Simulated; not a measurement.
# From PBEsol to G0W0: Ge3N4 (I-43d), part 2 of 2

Aim: the quasiparticle gap of Ge3N4 (I-43d), starting from PBEsol.

PBEsol, then G0W0 on it, plane waves, PAW. Known limits of the many-body steps: finite bands, screening cutoff and k mesh; no spin-orbit coupling in G0W0.

So far. Step 2 (The PBEsol band structure): Over mesh and path the gap is 1.588 eV, from k = (0.000, 0.333, 0.333) to k = Γ. The least direct gap found is 1.626 eV, at k = Γ.

In doubt: masses and optical values from hybrid runs of this build are listed as unsure (in some of the runs), which bears on the screening that GW takes from such a start.

## 3. The quasiparticle correction

G0W0 replaces the xc potential by a self-energy built once from the orbitals of the start. Levels are corrected in the window of bands that the input names, at points of the mesh.

This step: G0W0 on PBEsol, plane waves, PAW.

Input file input.yaml:

```yaml
crystal:
  lattice:
    - [-3.4326, 3.4326, 3.4326]
    - [3.4326, -3.4326, 3.4326]
    - [3.4326, 3.4326, -3.4326]
  atoms:
    - { symbol: Ge, position: [0.25, 0.125, 0.875] }
    - { symbol: Ge, position: [0.875, 0.25, 0.125] }
    - { symbol: Ge, position: [0.75, 0.375, 0.625] }
    - { symbol: Ge, position: [0.625, 0.75, 0.375] }
    - { symbol: Ge, position: [0.125, 0.875, 0.25] }
    - { symbol: Ge, position: [0.375, 0.625, 0.75] }
    - { symbol: "N", position: [0.5552, 0.5552, 0.5552] }
    - { symbol: "N", position: [0.4448, 0.5, 0.0] }
    - { symbol: "N", position: [0.5, 0.0, 0.9448] }
    - { symbol: "N", position: [0.0, 0.4448, 0.5] }
    - { symbol: "N", position: [0.9448, 0.5, 0.0] }
    - { symbol: "N", position: [0.0552, 0.0552, 0.0552] }
    - { symbol: "N", position: [0.0, 0.9448, 0.5] }
    - { symbol: "N", position: [0.5, 0.0, 0.4448] }
kpoints:
  mp_grid: { grid: [4, 4, 4] }
hamiltonian:
  xc: pbesol
scf:
  occupations: { method: fixed }
gw:
  n_empty_bands: 743
  ecut_chi: 160.0
  qp_bands: [v4, c4]
  qp_kpoints: band_edges
  screening: { model: contour_deformation }
```

On the command line:

```
> dft run input.yaml --threads 3 --pin off --max-ram 92160MiB --backend cuda --events-out ev --progress --plain --runs-dir out --devices 1 --max-vram 13GiB
```

Numbers of over 12 decimals in the logs are rounded to 6 here.

Log:

```text
GPUs: using 1 of 1 available (devices: 1).
[...]
GPU FFT provider: cuFFT
GPU libraries: cuBLAS 13.8.2, cuFFT 12.4.0, cuSOLVER 12.3.4
Crystal: 14 atoms, lattice volume = 161.782 Å³
Basis set: ecut = 420 eV, 3103 PW (Γ)
Bands: 76, of which v1, the nominal top of the filled ones, is band 62 counted from 1 (61 counted from 0)
Symmetry: 24 space group operations
[...]
k-points: 8 of 64 (time reversal used)
[...]
GPU buffer pool allocated for 64000 grid points (all kernels)
[...]
SCF iter   1: F=—  HF=-28550.266520 eV  |F-HF|=—  |Δ(HF+E_count)|=         —  Δρ=1.10e-2  dr2=1.89e-1  ethr=1.77e-3  ⟨swp⟩=5.0  Hψ=2012  notcnv=0  defer=86
[...]
SCF iter   7: F=-28550.205093 eV  HF=-28550.205093 eV  |F-HF|=3.62e-9  |Δ(HF+E_count)|=   2.47e-8  Δρ=1.36e-6  dr2=2.05e-9  ethr=8.06e-11  ⟨swp⟩=8.1  Hψ=1948  notcnv=0
SCF 1 converged in 7 iterations: F = -28550.205093 eV  dr2 = 2.05e-9
[...]
NSCF: frozen V_eff on 8 k-points
the band table was solved once the SCF had ended and its energy, with any forces and stress, was formed, with the checks that follow a solve (2193 applications of the Hamiltonian). They found nothing against the state; the energy, forces and stress were not computed again (output.eigenvalues in the input reference)
[...]
G₀W₀ screening: q 1/8
[... further progress lines ...]
SCF converged after 7 iterations
Free energy (F): -28550.205093 eV
[...]
Internal energy: -28550.205093 eV  (E = F + TS)
E sigma→0 (E₀):  -28550.205093 eV
Fermi energy:    9.875895 eV
[...]
--- Band table (eV; the first three rows and the last of 8) ---
  k-point 0: bands = [... 58 lower, 9.8065, 9.8065, 9.8065, 9.8437, 11.4696, 12.8111, 12.8111, 12.8111, ... 10 higher]
  k-point 1: bands = [... 58 lower, 8.9896, 9.4707, 9.8256, 9.8465, 12.6278, 13.0302, 13.1668, 13.5551, ... 10 higher]
  k-point 2: bands = [... 58 lower, 8.8595, 8.8595, 9.8759, 9.8759, 13.5613, 13.5613, 14.2504, 14.2504, ... 10 higher]
  k-point 7: bands = [... 58 lower, 8.3647, 8.3647, 8.7214, 8.7214, 14.8944, 14.8944, 14.8944, 14.8944, ... 10 higher]
--- G₀W₀: contour deformation, 7 samples at zero and on the imaginary axis and 3 off it, 64 q-points, 743 empty bands' worth ---
  eigenvalues of the whole cell's RPA ε∞ on this k-mesh (on a slab, of 1 + 4πα/V) = 5.8495, 5.8495, 5.8495; static W/v taken at q = 0 is 0.170956
  bands read: the sum over 805 bands ends inside a degenerate multiplet in 5 slots, whose members it reads at an even weight; the widest, k=7: bands 801 to 806 (counted from 1) at 5/6 each
  gw.qp_kpoints: band_edges: 7 of 8 stored k-points solved, in 1 pass; an edge of the gap read off the rows below is read off those points alone
    valence top: of the k-points left out ik 7 came nearest to being solved in a further pass, in band 61 (counted from 1, as in the quasiparticle table): it holds the edge there only if its correction is more favourable than any solved in that band by at least 1.135 eV; those differ by 0.055 eV
    conduction bottom: of the k-points left out ik 7 came nearest to being solved in a further pass, in band 65 (counted from 1, as in the quasiparticle table): it holds the edge there only if its correction is more favourable than any solved in that band by at least 3.335 eV; those differ by 0.311 eV
    ik  band        ε_KS         Σx   Σc(E_QP)       V_xc       Z   E_QP_lin       E_QP  E_QP is
     0    59      9.8065   -22.1827     3.3016   -18.2176  0.7588     9.1363     9.1430  root
     0    60      9.8065   -22.1827     3.3016   -18.2176  0.7588     9.1363     9.1430  root
     0    61      9.8065   -22.1827     3.3016   -18.2176  0.7588     9.1363     9.1430  root
     0    62      9.8437   -22.2245     3.6005   -17.9162  0.7557     9.1280     9.1360  root
     0    63     11.4696   -13.2690    -3.9275   -17.8662  0.7986    12.1435    12.1393  root
     0    64     12.8111   -11.0835    -4.2751   -16.0340  0.8055    13.4917    13.4866  root
     0    65     12.8111   -11.0835    -4.2751   -16.0340  0.8055    13.4917    13.4866  root
     0    66     12.8111   -11.0835    -4.2751   -16.0340  0.8055    13.4917    13.4866  root
     1    59      8.9896   -21.3782     3.3908   -17.2776  0.7543     8.2705     8.2799  root
     1    60      9.4707   -21.7843     3.4639   -17.6050  0.7570     8.7468     8.7553  root
     1    61      9.8256   -22.1779     3.4458   -18.0479  0.7572     9.1341     9.1414  root
     1    62      9.8465   -22.2215     3.3611   -18.1897  0.7583     9.1690     9.1759  root
     1    63     12.6278   -13.4736    -4.0147   -18.1945  0.7911    13.3396    13.3340  root
     1    64     13.0302   -10.4599    -4.3776   -15.4934  0.8094    13.6910    13.6861  root
     1    65     13.1668   -11.0328    -4.3703   -16.0957  0.8039    13.8650    13.8594  root
     1    66     13.5551   -11.0148    -4.5030   -16.2400  0.8013    14.2839    14.2773  root
     2    59      8.8595   -21.5131     3.4539   -17.3184  0.7555     8.1087     8.1188  root
     2    60      8.8595   -21.5131     3.4539   -17.3184  0.7555     8.1087     8.1188  root
     2    61      9.8759   -22.2570     3.4551   -18.1189  0.7572     9.1857     9.1930  root
     2    62      9.8759   -22.2570     3.4551   -18.1189  0.7572     9.1857     9.1930  root
     2    63     13.5613   -12.0753    -4.5462   -17.4024  0.7933    14.3502    14.3421  root
     2    64     13.5613   -12.0753    -4.5462   -17.4024  0.7933    14.3502    14.3421  root
     2    65     14.2504   -10.5668    -4.6445   -15.9497  0.7995    14.9965    14.9887  root
     2    66     14.2504   -10.5668    -4.6445   -15.9497  0.7995    14.9965    14.9887  root
     3    59      8.6826   -21.3513     3.5312   -17.0645  0.7531     7.9158     7.9271  root
     3    60      9.3493   -21.7407     3.5008   -17.5127  0.7562     8.6131     8.6221  root
     3    61      9.5019   -21.8711     3.4423   -17.7255  0.7566     8.7903     8.7985  root
     3    62      9.8723   -22.2464     3.4514   -18.1126  0.7573     9.1827     9.1900  root
     3    63     13.6143   -12.6498    -4.5121   -17.9593  0.7887    14.4204    14.4117  root
     3    64     13.7088   -11.0795    -4.5790   -16.3964  0.8003    14.4539    14.4467  root
     3    65     14.1156   -10.9035    -4.6859   -16.3481  0.7988    14.8826    14.8744  root
     3    66     14.4299   -11.3640    -4.7520   -16.9110  0.7911    15.2347    15.2248  root
     4    59      9.4429   -21.8271     3.4797   -17.6322  0.7562     8.7190     8.7276  root
     4    60      9.4429   -21.8271     3.4797   -17.6322  0.7562     8.7190     8.7276  root
     4    61      9.4429   -21.8271     3.4797   -17.6322  0.7562     8.7190     8.7276  root
     4    62      9.4429   -21.8271     3.4797   -17.6322  0.7562     8.7190     8.7276  root
     4    63     14.4203   -12.3816    -4.9109   -18.1838  0.7861    15.3247    15.3116  root
     4    64     14.4203   -12.3816    -4.9109   -18.1838  0.7861    15.3247    15.3116  root
     4    65     14.4203   -12.3816    -4.9109   -18.1838  0.7861    15.3247    15.3116  root
     4    66     14.4203   -12.3816    -4.9109   -18.1838  0.7861    15.3247    15.3116  root
[...]
5    63     13.1227   -10.2477    -4.4201   -15.3140  0.8097    13.7737    13.7689  root
     5    64     13.4216   -12.4208    -4.3123   -17.4585  0.7902    14.1536    14.1470  root
     5    65     13.6487    -8.9153    -4.3921   -13.8873  0.8146    14.2326    14.2287  root
     5    66     14.1729   -11.2403    -4.6873   -16.7026  0.7940    14.9568    14.9479  root
     6    59      8.7318   -21.5221     3.5201   -17.2469  0.7540     7.9657     7.9767  root
     6    60      8.7318   -21.5221     3.5201   -17.2469  0.7540     7.9657     7.9767  root
     6    61      9.4240   -21.8608     3.5265   -17.6158  0.7552     8.6968     8.7056  root
     6    62      9.4240   -21.8608     3.5265   -17.6158  0.7552     8.6968     8.7056  root
     6    63     14.0660   -10.4138    -4.6233   -15.7318  0.7993    14.7674    14.7607  root
     6    64     14.0660   -10.4138    -4.6233   -15.7318  0.7993    14.7674    14.7607  root
     6    65     14.5219    -9.9584    -4.6587   -15.3083  0.7989    15.2201    15.2131  root
     6    66     14.5219    -9.9584    -4.6587   -15.3083  0.7989    15.2201    15.2131  root
```

It took 87 s on 1 × NVIDIA H100 80GB HBM3 (shared by 6 runs) with 3 threads of AMD EPYC 7R13 (Zen 3), shared host; peak memory 2.6 GiB; 2.2 min of CPU time.

Numbers from this step:

- bands summed: 805
- RPA ε∞ on this mesh (eigenvalues): 5.849, 5.849, 5.849
- plane waves in the screening matrix: 767
- q-points in the mesh: 64
- G0W0 gap over the corrected points: 2.946 eV
- k of the valence top: 0, 0, -0.5
- k of the conduction bottom: 0, 0, 0
- starting gap on the mesh: 1.594 eV
- Z at the valence top: 0.7572
- Z at the conduction bottom: 0.7986
- least direct G0W0 gap over the corrected points: 2.996 eV

Over 7 of 8 irreducible mesh points the G0W0 gap is 2.946 eV, from k = (0.000, 0.000, -0.500) to k = Γ. The PBEsol gap of this run on the mesh is 1.594 eV. The two states that bound the G0W0 gap lie that far apart at the start, so the correction of the gap is 2.946 − 1.594 = +1.352 eV. The start of this run differs from the step before in mesh (6×6×6 and 4×4×4).

Labels follow the order of the start: v1 is the top filled band, c1 the lowest empty one; levels that stay degenerate share a row, the window can cut a multiplet, doubted levels are not marked in this list, bands outside the window were not corrected, and the list may be a part of the corrected levels. Levels before and after the correction, in eV, zero at the valence-band top of each column:

```csv
,conduction bottom,valence top
Kohn-Sham,1.59,0.00
G0W0,2.95,0.00
```

```csv
,level,occupation,energy (eV)
Kohn-Sham,Γ v3-v2,2,-0.069
Kohn-Sham,Γ v1,2,-0.032
Kohn-Sham,Γ c1,0,1.594
Kohn-Sham,Γ c2-c3,0,2.935
Kohn-Sham,(0 0 -0.5) v3,2,-1.016
Kohn-Sham,(0 0 -0.5) v2-v1,2,0.000
Kohn-Sham,(0 0 -0.5) c1-c2,0,3.685
Kohn-Sham,(0 0 -0.5) c3,0,4.375
G0W0,Γ v3-v2,2,-0.050
G0W0,Γ v1,2,-0.057
G0W0,Γ c1,0,2.946
G0W0,Γ c2-c3,0,4.294
G0W0,(0 0 -0.5) v3,2,-1.074
G0W0,(0 0 -0.5) v2-v1,2,0.000
G0W0,(0 0 -0.5) c1-c2,0,5.149
G0W0,(0 0 -0.5) c3,0,5.796
```

The parts of the quasiparticle energy for the two states that bound the G0W0 gap, in eV on the run's own scale (QP = start + Σx + Σc − Vxc, with Σc at the quasiparticle energy):

| edge | k | band | start | Σx | Σc | Vxc | Z | QP |
| --- | --- | --- | --- | --- | --- | --- | --- | --- |
| valence top | (0.000, 0.000, -0.500) | 61 | 9.876 | −22.257 | 3.455 | −18.119 | 0.757 | 9.193 |
| conduction bottom | Γ | 63 | 11.470 | −13.269 | −3.928 | −17.866 | 0.799 | 12.139 |

## 4. Spin-orbit coupling

This run has two-component orbitals with spin-orbit coupling.

This step: DFT, PBEsol with spin-orbit coupling, plane waves, PAW.

input.yaml, the sections that differ from step 3:

```yaml
kpoints:
  mp_grid: { grid: [6, 6, 6] }
  band_path:
    path:
      - [0.0, 0.0, 0.0]
      - [0.5, -0.5, 0.5]
      - [0.0, 0.0, 0.5]
      - [0.25, 0.25, 0.25]
      - [0.0, 0.3333333333, 0.3333333333]
    npoints: 1
scf:
  occupations: { method: fixed }
  n_extra_bands: 16
magnetization:
  noncollinear: true
  spin_orbit: true
output:
  eigenvalues: true
  write_density: true
  write_potential: true
  elf: true
  volumetric_format: npy
# crystal, hamiltonian: as in step 3
# gw: removed
```

Log:

```text
[...]
GPUs: using 1 of 1 available (devices: 1).
[...]
non-collinear run that drives no moment, with spin-orbit: no starting moment large enough to seed its density (crystal.atoms[].spin), no starting occupations that ask for one, no magnetisation constraint and no magnetic field, so the semilocal B_xc is pinned to zero
[...]
GPU FFT provider: cuFFT
GPU libraries: cuBLAS 13.8.2, cuFFT 12.4.0, cuSOLVER 12.3.4
Crystal: 14 atoms, lattice volume = 161.782 Å³
Basis set: ecut = 420 eV, 3103 PW (Γ)
Bands: 140, of which v1, the nominal top of the filled ones, is band 124 counted from 1 (123 counted from 0)
Symmetry: 24 space group operations + 24 with time reversal
[...]
k-points: 16 of 216 (time reversal used)
Projection manifold: j_resolved (fully-relativistic pseudo-atomic orbitals)
[...]
GPU buffer pool allocated for 64000 grid points (all kernels)
[...]
SCF iter   1: F=—  HF=-28556.520068 eV  |F-HF|=—  |Δ(HF+E_count)|=         —  Δρ=1.13e-1  dr2=2.02e1  dr2_m=0.00e0 (ungated)  ethr=3.10e-3  |M|=0.00e0 ∫|m|=0.00e0 μB  |m|>n=0.0e0 m-floor=0.0e0 τ_xc=0.0e0  β_m=0.30  ⟨swp⟩=4.9  Hψ=9430  notcnv=0  defer=170
[...]
spin=Noncollinear: Resta preconditioning applied to the charge; magnetization (m_x, m_y, m_z) channels mix plain (no charge-response kernel on spin).
[...]
SCF converged after 9 iterations
Magnetization: |M| = 0.0000 μB,  M = (+0.0000, +0.0000, +0.0000) μB
Absolute magnetization: 0.0000 μB (∫|m|)
  site 0: m = (+0.0000, +0.0000, +0.0000) μB, |m| = 0.0000 μB  (R = 0.77 Å)
  site 1: m = (+0.0000, +0.0000, +0.0000) μB, |m| = 0.0000 μB  (R = 0.77 Å)
  site 2: m = (+0.0000, +0.0000, +0.0000) μB, |m| = 0.0000 μB  (R = 0.77 Å)
  site 3: m = (+0.0000, +0.0000, +0.0000) μB, |m| = 0.0000 μB  (R = 0.77 Å)
  site 4: m = (+0.0000, +0.0000, +0.0000) μB, |m| = 0.0000 μB  (R = 0.77 Å)
  site 5: m = (+0.0000, +0.0000, +0.0000) μB, |m| = 0.0000 μB  (R = 0.77 Å)
  site 6: m = (+0.0000, +0.0000, +0.0000) μB, |m| = 0.0000 μB  (R = 0.77 Å)
  site 7: m = (+0.0000, +0.0000, +0.0000) μB, |m| = 0.0000 μB  (R = 0.77 Å)
  site 8: m = (+0.0000, +0.0000, +0.0000) μB, |m| = 0.0000 μB  (R = 0.77 Å)
  site 9: m = (+0.0000, +0.0000, +0.0000) μB, |m| = 0.0000 μB  (R = 0.77 Å)
  site 10: m = (+0.0000, +0.0000, +0.0000) μB, |m| = 0.0000 μB  (R = 0.77 Å)
  site 11: m = (+0.0000, +0.0000, +0.0000) μB, |m| = 0.0000 μB  (R = 0.77 Å)
  site 12: m = (+0.0000, +0.0000, +0.0000) μB, |m| = 0.0000 μB  (R = 0.77 Å)
  site 13: m = (+0.0000, +0.0000, +0.0000) μB, |m| = 0.0000 μB  (R = 0.77 Å)
Free energy (F): -28550.770177 eV
[...]
Internal energy: -28550.770177 eV  (E = F + TS)
E sigma→0 (E₀):  -28550.770177 eV
Fermi energy:    9.880376 eV
[...]
--- Band table (eV; the first three rows and the last of 16) ---
  k-point 0: bands = [... 120 lower, 9.8084, 9.8084, 9.8429, 9.8429, 11.4698, 11.4698, 12.8028, 12.8028, ... 12 higher]
  k-point 1: bands = [... 120 lower, 9.8155, 9.8160, 9.8256, 9.8263, 12.1268, 12.1279, 12.8117, 12.8320, ... 12 higher]
  k-point 2: bands = [... 120 lower, 9.8415, 9.8420, 9.8648, 9.8652, 13.0707, 13.0765, 13.3640, 13.3893, ... 12 higher]
  k-point 15: bands = [... 120 lower, 8.7204, 8.7204, 8.7204, 8.7204, 14.8411, 14.8411, 14.8411, 14.8411, ... 12 higher]
```

The job ended after 10 s (1 × NVIDIA H100 80GB HBM3 (shared by 6 runs) with 3 threads; peak memory 1.2 GiB).

This step gave:

| Quantity | Value |
| --- | --- |
| gap | 1.589 eV |
| valence top at | k = (0.000, 0.333, 0.333) |
| conduction bottom at | Γ |
| least direct gap | 1.627 eV |

Over mesh and listed points the gap is 1.589 eV, from k = (0.000, 0.333, 0.333) to k = Γ. The least direct gap found is 1.627 eV, at k = Γ. PBEsol+SOC against PBEsol: 1.589 − 1.588 = +0.001 eV, with the same mesh, set of files (read in its fully relativistic form for the spin-orbit run) and cutoff, and both edges at the same k points. The spin-orbit run sees mesh and listed points alone, so its gap is an upper bound: the coupling can move an edge off these points, the more so as this crystal has no centre of inversion, and the change over the zone, its sign included where it is small, is not known.

## 5. The runs together

Each gap is the least one over the points named; times are wall times on shared hosts, not benchmarks. A G0W0 time includes the run's own self-consistent start. Runs with listed points see these and the mesh alone, so an edge that moves elsewhere is missed. Rows marked * are further runs, not shown as steps, whose inputs differ from the G0W0 step on the same start in the columns given; solver thresholds can differ too.

```csv
level,mesh,"files, cutoff","bands summed, screening",points,gap (eV),valence top,conduction bottom,least direct gap (eV),time
PBEsol,6×6×6,"soft_2 PAW, 420 eV",-,mesh and path,1.588,"(0.000, 0.333, 0.333)",Γ,1.626,16 s
PBEsol+SOC,6×6×6,"soft_2 PAW, 420 eV",-,mesh and listed points,1.589,"(0.000, 0.333, 0.333)",Γ,1.627,10 s
G0W0@PBEsol*,4×4×4,"soft_2 PAW, 420 eV","184, 48 eV",7 of 8 irreducible mesh points,2.777,"(0.000, 0.000, -0.500)",Γ,2.823,23 s
G0W0@PBEsol*,4×4×4,"soft_2 PAW, 420 eV","407, 96 eV",7 of 8 irreducible mesh points,2.954,"(0.000, 0.000, -0.500)",Γ,3.005,41 s
G0W0@PBEsol,4×4×4,"soft_2 PAW, 420 eV","805, 160 eV",7 of 8 irreducible mesh points,2.946,"(0.000, 0.000, -0.500)",Γ,2.996,87 s
G0W0@PBEsol*,2×2×2,"soft_2 PAW, 420 eV","407, 96 eV",all 3 irreducible mesh points,2.821,"(0.000, 0.000, -0.500)",Γ,2.879,9.2 s
G0W0@PBEsol*,4×4×4,"soft_2 PAW, 420 eV","407, 96 eV, plasmon pole",7 of 8 irreducible mesh points,2.957,"(0.000, 0.000, -0.500)",Γ,3.009,35 s
```

## 6. Summary of results

```
PBEsol gap over mesh and path                       : 1.588 eV, from k = (0.000, 0.333, 0.333) to k = Γ
G0W0@PBEsol gap over 7 of 8 irreducible mesh points : 2.946 eV, from k = (0.000, 0.000, -0.500) to k = Γ
PBEsol+SOC gap over mesh and listed points          : 1.589 eV
GW settings                                         : 4×4×4 mesh, 743 empty bands, screening to 160 eV
known limits                                        : finite bands, screening cutoff and k mesh; no spin-orbit coupling in G0W0
```

**Reading.** Over 7 of 8 irreducible mesh points the G0W0 gap is 2.946 eV, from k = (0.000, 0.000, -0.500) to k = Γ. The PBEsol gap of this run on the mesh is 1.594 eV. The two states that bound the G0W0 gap lie that far apart at the start, so the correction of the gap is 2.946 − 1.594 = +1.352 eV. The valence state moves by 9.193 − 9.876 = −0.683 eV and the conduction state by 12.139 − 11.470 = +0.669 eV, on the run's own scale; with 184 bands the edge states move by −0.001 and +1.182 eV, so the split between the edges depends on the bands and cutoff. Over mesh and path, PBEsol puts the valence top at k = (0.000, 0.333, 0.333), where no G0W0 correction was computed. The G0W0 gap over the whole zone is therefore not known from this run; at its settings it can only be equal to or under the 2.946 eV found, and no correction is carried over from another point. For the start itself the gap is 1.588 eV over mesh and path and 1.594 eV on the mesh of the G0W0 run, in runs that differ in mesh (6×6×6 and 4×4×4). From 184 bands and 48 eV to 805 bands and 160 eV the gap moves by 2.946 − 2.777 = +0.169 eV (rung by rung 2.777, 2.954, 2.946 eV); bands and screening cutoff rise together, so their parts are not told apart. The gap turns back along the series (2.777, 2.954, 2.946 eV), so no line is drawn and the limit is not known. With the 2×2×2 mesh in place of the 4×4×4 mesh and all else as in the G0W0@PBEsol row with 407 bands, the gap differs by 2.821 − 2.954 = −0.133 eV, and that of the start by 1.589 − 1.594 = −0.005 eV. With the plasmon pole model in place of the contour deformation model and all else as in the G0W0@PBEsol row with 407 bands, the gap differs by 2.957 − 2.954 = +0.003 eV. G0W0 on other starts in this series, not shown as steps and not all at these settings: 3.631 eV on HSE06 (4×4×4, soft_2 PAW, 407 bands, 96 eV) and 2.962 eV on LDA (4×4×4, soft_2 PAW, 407 bands, 96 eV). PBEsol+SOC against PBEsol: 1.589 − 1.588 = +0.001 eV, with the same mesh, set of files (read in its fully relativistic form for the spin-orbit run) and cutoff, and both edges at the same k points. The spin-orbit run sees mesh and listed points alone, so its gap is an upper bound: the coupling can move an edge off these points, the more so as this crystal has no centre of inversion, and the change over the zone, its sign included where it is small, is not known. What spin-orbit coupling does to the G0W0 levels was not computed, so no sum with the G0W0 gap is formed. The G0W0 runs are scalar-relativistic. G0W0@PBEsol runs of this series with other atomic data on the same mesh, not shown as steps, give 2.976 eV (hard PAW, 870 eV, 407 bands, screening to 96 eV; the table's row with the same empty bands and screening cutoff has 2.954 eV); where bands and cutoffs differ too, the part of the files is not isolated.

[Paths, hosts, dates, memory and timing lines, banners, echoed tables and standing remarks are left out of the program output.]

[Logs are printed without paths, hosts, clocks, repeated set-up lines and the standing remarks that a program may print on its own settings, such as how far it seeks lower states.]

[Runs of the session that timed out or met a known fault of the program may be left out.]

[Cells called generated may have been cut or substituted from an entry of the Crystallography Open Database or the Materials Project.]

[Hosts, paths, dates, database ids (printed as entryN), source tags and the programs' standing remarks are cut or masked in the printed files.]

[Where an RPA ε∞ is given, it is that of the G0W0 mesh and is not shown converged in it. Names of k-points follow the symmetry that the program found, which can be lower than the space group named. Band edges on a path are those of the sampled points; other points can move an edge, and change direct to indirect where valleys lie close.]

[Hybrid gaps are those of their k-mesh and are not shown converged in it.]
